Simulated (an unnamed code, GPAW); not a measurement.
# Accuracy in the optics of SnS, part 2 of 2

How far do the settings move the optical read-outs of SnS? The cell is first relaxed with the unnamed code.

GPAW 26.7.0; DFT, PBE, plane-wave PAW (GPAW data sets), scalar-relativistic, RPA, optical limit.

So far. Step 3 (Ground state): There is a gap, 1.64 eV on this mesh (points off the mesh can give less), so no carriers' term is needed. Step 7 (Fewer bands): The static polarisability goes from 5.04 to 4.80 Å and the strongest peak stays at 3.57 eV.

## Step 9: Tetrahedron sum

Another way to do the sum over the zone.

File df.py:

```python
from gpaw.response.df import DielectricFunction

df = DielectricFunction('full.gpw', frequencies={'type': 'nonlinear', 'domega0': 0.03, 'omega2': 8},
                        ecut=50,
                        eta=0.1,
                        nbands=40,
                        truncation='2D',
                        integrationmode='tetrahedron integration',
                        txt='df.txt')
for direction in ['x']:
    df.get_polarizability(xc='RPA', direction=direction, filename=f'df_{direction}.csv')
```

On the command line:

```console
OMP_NUM_THREADS=1 python df.py
```

Numbers of over 12 decimals in the logs are rounded to 6 here.

Log:

```text
Using integrator: TetrahedronIntegrator
NonLinearFrequencyDescriptor(from 0.000 to 32.111 eV, 403 points)
Nonperiodic BCs:  [False False  True]
Using integrator: TetrahedronIntegrator
NonLinearFrequencyDescriptor(from 0.000 to 32.111 eV, 403 points)
Nonperiodic BCs:  [False False  True]

Calculating chi0 body with:
    Ground state adapter containing:
    Number of spins: 1
    Number of kpoints: 196
    Number of irreducible kpoints: 64
    Number of completely occupied states: 20
    Number of partially occupied states: 20

    Linear response parametrization:
[...]
64 groups of equivalent kpoints. 67.346939% reduction.

Calculating chi0 optical extensions with:
    Ground state adapter containing:
    Number of spins: 1
    Number of kpoints: 196
    Number of irreducible kpoints: 64
    Number of completely occupied states: 20
    Number of partially occupied states: 20

    Linear response parametrization:
    Number of frequency points: 403
    Planewave cutoff: 50.0
    Number of bands: 40
    Number of planewaves: 281
    Broadening (eta): 0.1
Integrating chi0 head and wings.

Symmetries of q_c:
    Direct symmetries (Uq -> q): 2
    Indirect symmetries (TUq -> q): 2
In total 4 allowed symmetries.

64 groups of equivalent kpoints. 67.346939% reduction.
```

Numbers from this step:

* static polarisability along x: 4.931 Å
* strongest absorbance peak: 3.668 eV
* peak absorbance: 16.16 %

The tetrahedron sum gives smoother curves; where it departs from the point sum, at least one of the two isn't converged on this mesh.

The absorbance of the free sheet has structure finer than the step of the table below, so its rows give means over 0.25 eV, whole bins alone (the curve runs from 0 to 6.99 eV). Peaks (eV: height): base run 2.508: 13.3, 3.552: 16.5; tetrahedron sum 2.585: 13.1, 3.679: 16.2, 6.875: 10.0.

The runs together. Table of absorbance of the free sheet by photon energy; means over each step:

```tsv
photon energy (eV)	base run (%)	tetrahedron sum (%)
0.25	0.00507	0.00463
0.50	0.0204	0.0185
0.75	0.0512	0.0457
1.00	0.111	0.0966
1.25	0.246	0.199
1.50	0.775	0.489
1.75	2.69	1.91
2.00	4.00	3.99
2.25	6.78	6.54
2.50	12.0	11.5
2.75	10.7	11.0
3.00	10.5	9.64
3.25	14.6	13.7
3.50	15.6	16.0
3.75	14.5	15.8
4.00	11.8	12.8
4.25	11.2	10.9
4.50	10.0	10.3
4.75	9.10	9.80
5.00	9.16	9.67
5.25	8.27	8.90
5.50	7.92	7.88
5.75	7.24	7.59
6.00	6.71	6.82
6.25	6.88	6.85
6.50	7.38	7.64
6.75	8.97	8.97
```

The static polarisability goes from 5.04 to 4.93 Å and the strongest peak goes from 3.57 to 3.67 eV.

## Step 10: Broadening, 0.5 eV

The broadening is typed; it stands in for lifetimes and for the finite mesh, and it sets peak heights.

Edit df.py of step 9 so:

```diff
@@ -4,6 +4,5 @@
                         ecut=50,
-                        eta=0.1,
+                        eta=0.5,
                         nbands=40,
                         truncation='2D',
-                        integrationmode='tetrahedron integration',
                         txt='df.txt')
```

On the command line:

```console
OMP_NUM_THREADS=1 python df.py
```

Log:

```text
Using integrator: PointIntegrator
NonLinearFrequencyDescriptor(from 0.000 to 32.111 eV, 403 points)
Nonperiodic BCs:  [False False  True]
Using integrator: PointIntegrator
NonLinearFrequencyDescriptor(from 0.000 to 32.111 eV, 403 points)
Nonperiodic BCs:  [False False  True]

Calculating chi0 body with:
    Ground state adapter containing:
    Number of spins: 1
    Number of kpoints: 196
    Number of irreducible kpoints: 64
    Number of completely occupied states: 20
    Number of partially occupied states: 20

    Linear response parametrization:
    q_c: [0.0, 0.0, 0.0]
[...]
Calculating chi0 optical extensions with:
    Ground state adapter containing:
    Number of spins: 1
    Number of kpoints: 196
    Number of irreducible kpoints: 64
    Number of completely occupied states: 20
    Number of partially occupied states: 20

    Linear response parametrization:
    Number of frequency points: 403
    Planewave cutoff: 50.0
    Number of bands: 40
    Number of planewaves: 281
    Broadening (eta): 0.5
Integrating chi0 head and wings.

Symmetries of q_c:
    Direct symmetries (Uq -> q): 2
    Indirect symmetries (TUq -> q): 2
In total 4 allowed symmetries.

64 groups of equivalent kpoints. 67.346939% reduction.

Integral kind: spectral function wings
```

Read-outs, printed or worked out from the files:

```
static polarisability along x : 4.914 Å
strongest absorbance peak     : 3.616 eV
peak absorbance               : 11.78 %
```

The absorbance of the free sheet has structure finer than the step of the table below, so its rows give means over 0.25 eV, whole bins alone (the curve runs from 0 to 6.99 eV). Peaks (eV: height): base run 2.508: 13.3, 3.552: 16.5; broadening, 0.5 eV 3.636: 11.8.

The runs together. The absorbance of the free sheet by photon energy; means over each step:

```tsv
photon energy (eV)	base run (%)	broadening, 0.5 eV (%)
0.25	0.00507	0.0233
0.50	0.0204	0.0925
0.75	0.0512	0.226
1.00	0.111	0.462
1.25	0.246	0.874
1.50	0.775	1.58
1.75	2.69	2.66
2.00	4.00	4.09
2.25	6.78	5.85
2.50	12.0	7.60
2.75	10.7	8.85
3.00	10.5	9.89
3.25	14.6	11.0
3.50	15.6	11.7
3.75	14.5	11.6
4.00	11.8	11.1
4.25	11.2	10.5
4.50	10.0	9.92
4.75	9.10	9.37
5.00	9.16	8.92
5.25	8.27	8.50
5.50	7.92	8.10
5.75	7.24	7.75
6.00	6.71	7.51
6.25	6.88	7.45
6.50	7.38	7.54
6.75	8.97	7.65
```

The static polarisability goes from 5.04 to 4.91 Å and the strongest peak goes from 3.57 to 3.62 eV.

## Step 11: Result

Missteps, static runs and runs along another axis are left out of this table.

The series side by side:

```tsv
no.	run	static polarisability along x (Å)	strongest absorbance peak (eV)
1	dielectric function, RPA	5.045	3.568
2	fewer bands	4.801	3.572
3	tetrahedron sum	4.931	3.668
4	broadening, 0.5 eV	4.914	3.616
```

## Step 12: Outcome

| Property | Result |
| --- | --- |
| static polarisability along x | 5.04 Å |
| strongest absorbance peak | 3.57 eV |
| peak absorbance | 16.5 % |

What this shows: The static polarisability, missteps apart, moves most in “fewer bands” (-5 %), “broadening, 0.5 eV” (-3 %) and “tetrahedron sum” (-2 %). In the base run the highest peak of the absorbance is 16.5 % of normally incident light, at 3.57 eV (E ∥ x, up to 7 eV). Across the runs of step 11 the static polarisability along x runs from 4.80 Å (fewer bands) to 5.04 Å (dielectric function, RPA). Excitons and phonon-assisted transitions are missing; PBE gaps are as a rule too small, which pulls the onset down and the polarisability up. Spin-orbit coupling is left out although heavy atoms are present. The sum runs over mesh points, so small or evenly spaced maxima can still be ripples of the mesh. The curves end at 7 eV, about where the summed bands run out. GPAW gives the polarisability directly, with the Coulomb interaction cut off across the sheet. Besides steps told in other documents, this task had 1 run with a known fault of program or setting; those not told in a step above aren't shown.

[Machine, clock and banner lines and Python warnings are left out of the logs.]

[Logs are printed without paths, hosts, clocks, repeated set-up lines and the standing remarks that a program may print on its own settings, such as how far it seeks lower states.]

[Hosts, paths, dates, database ids (printed as entryN), source tags and the programs' standing remarks are cut or masked in the printed files.]
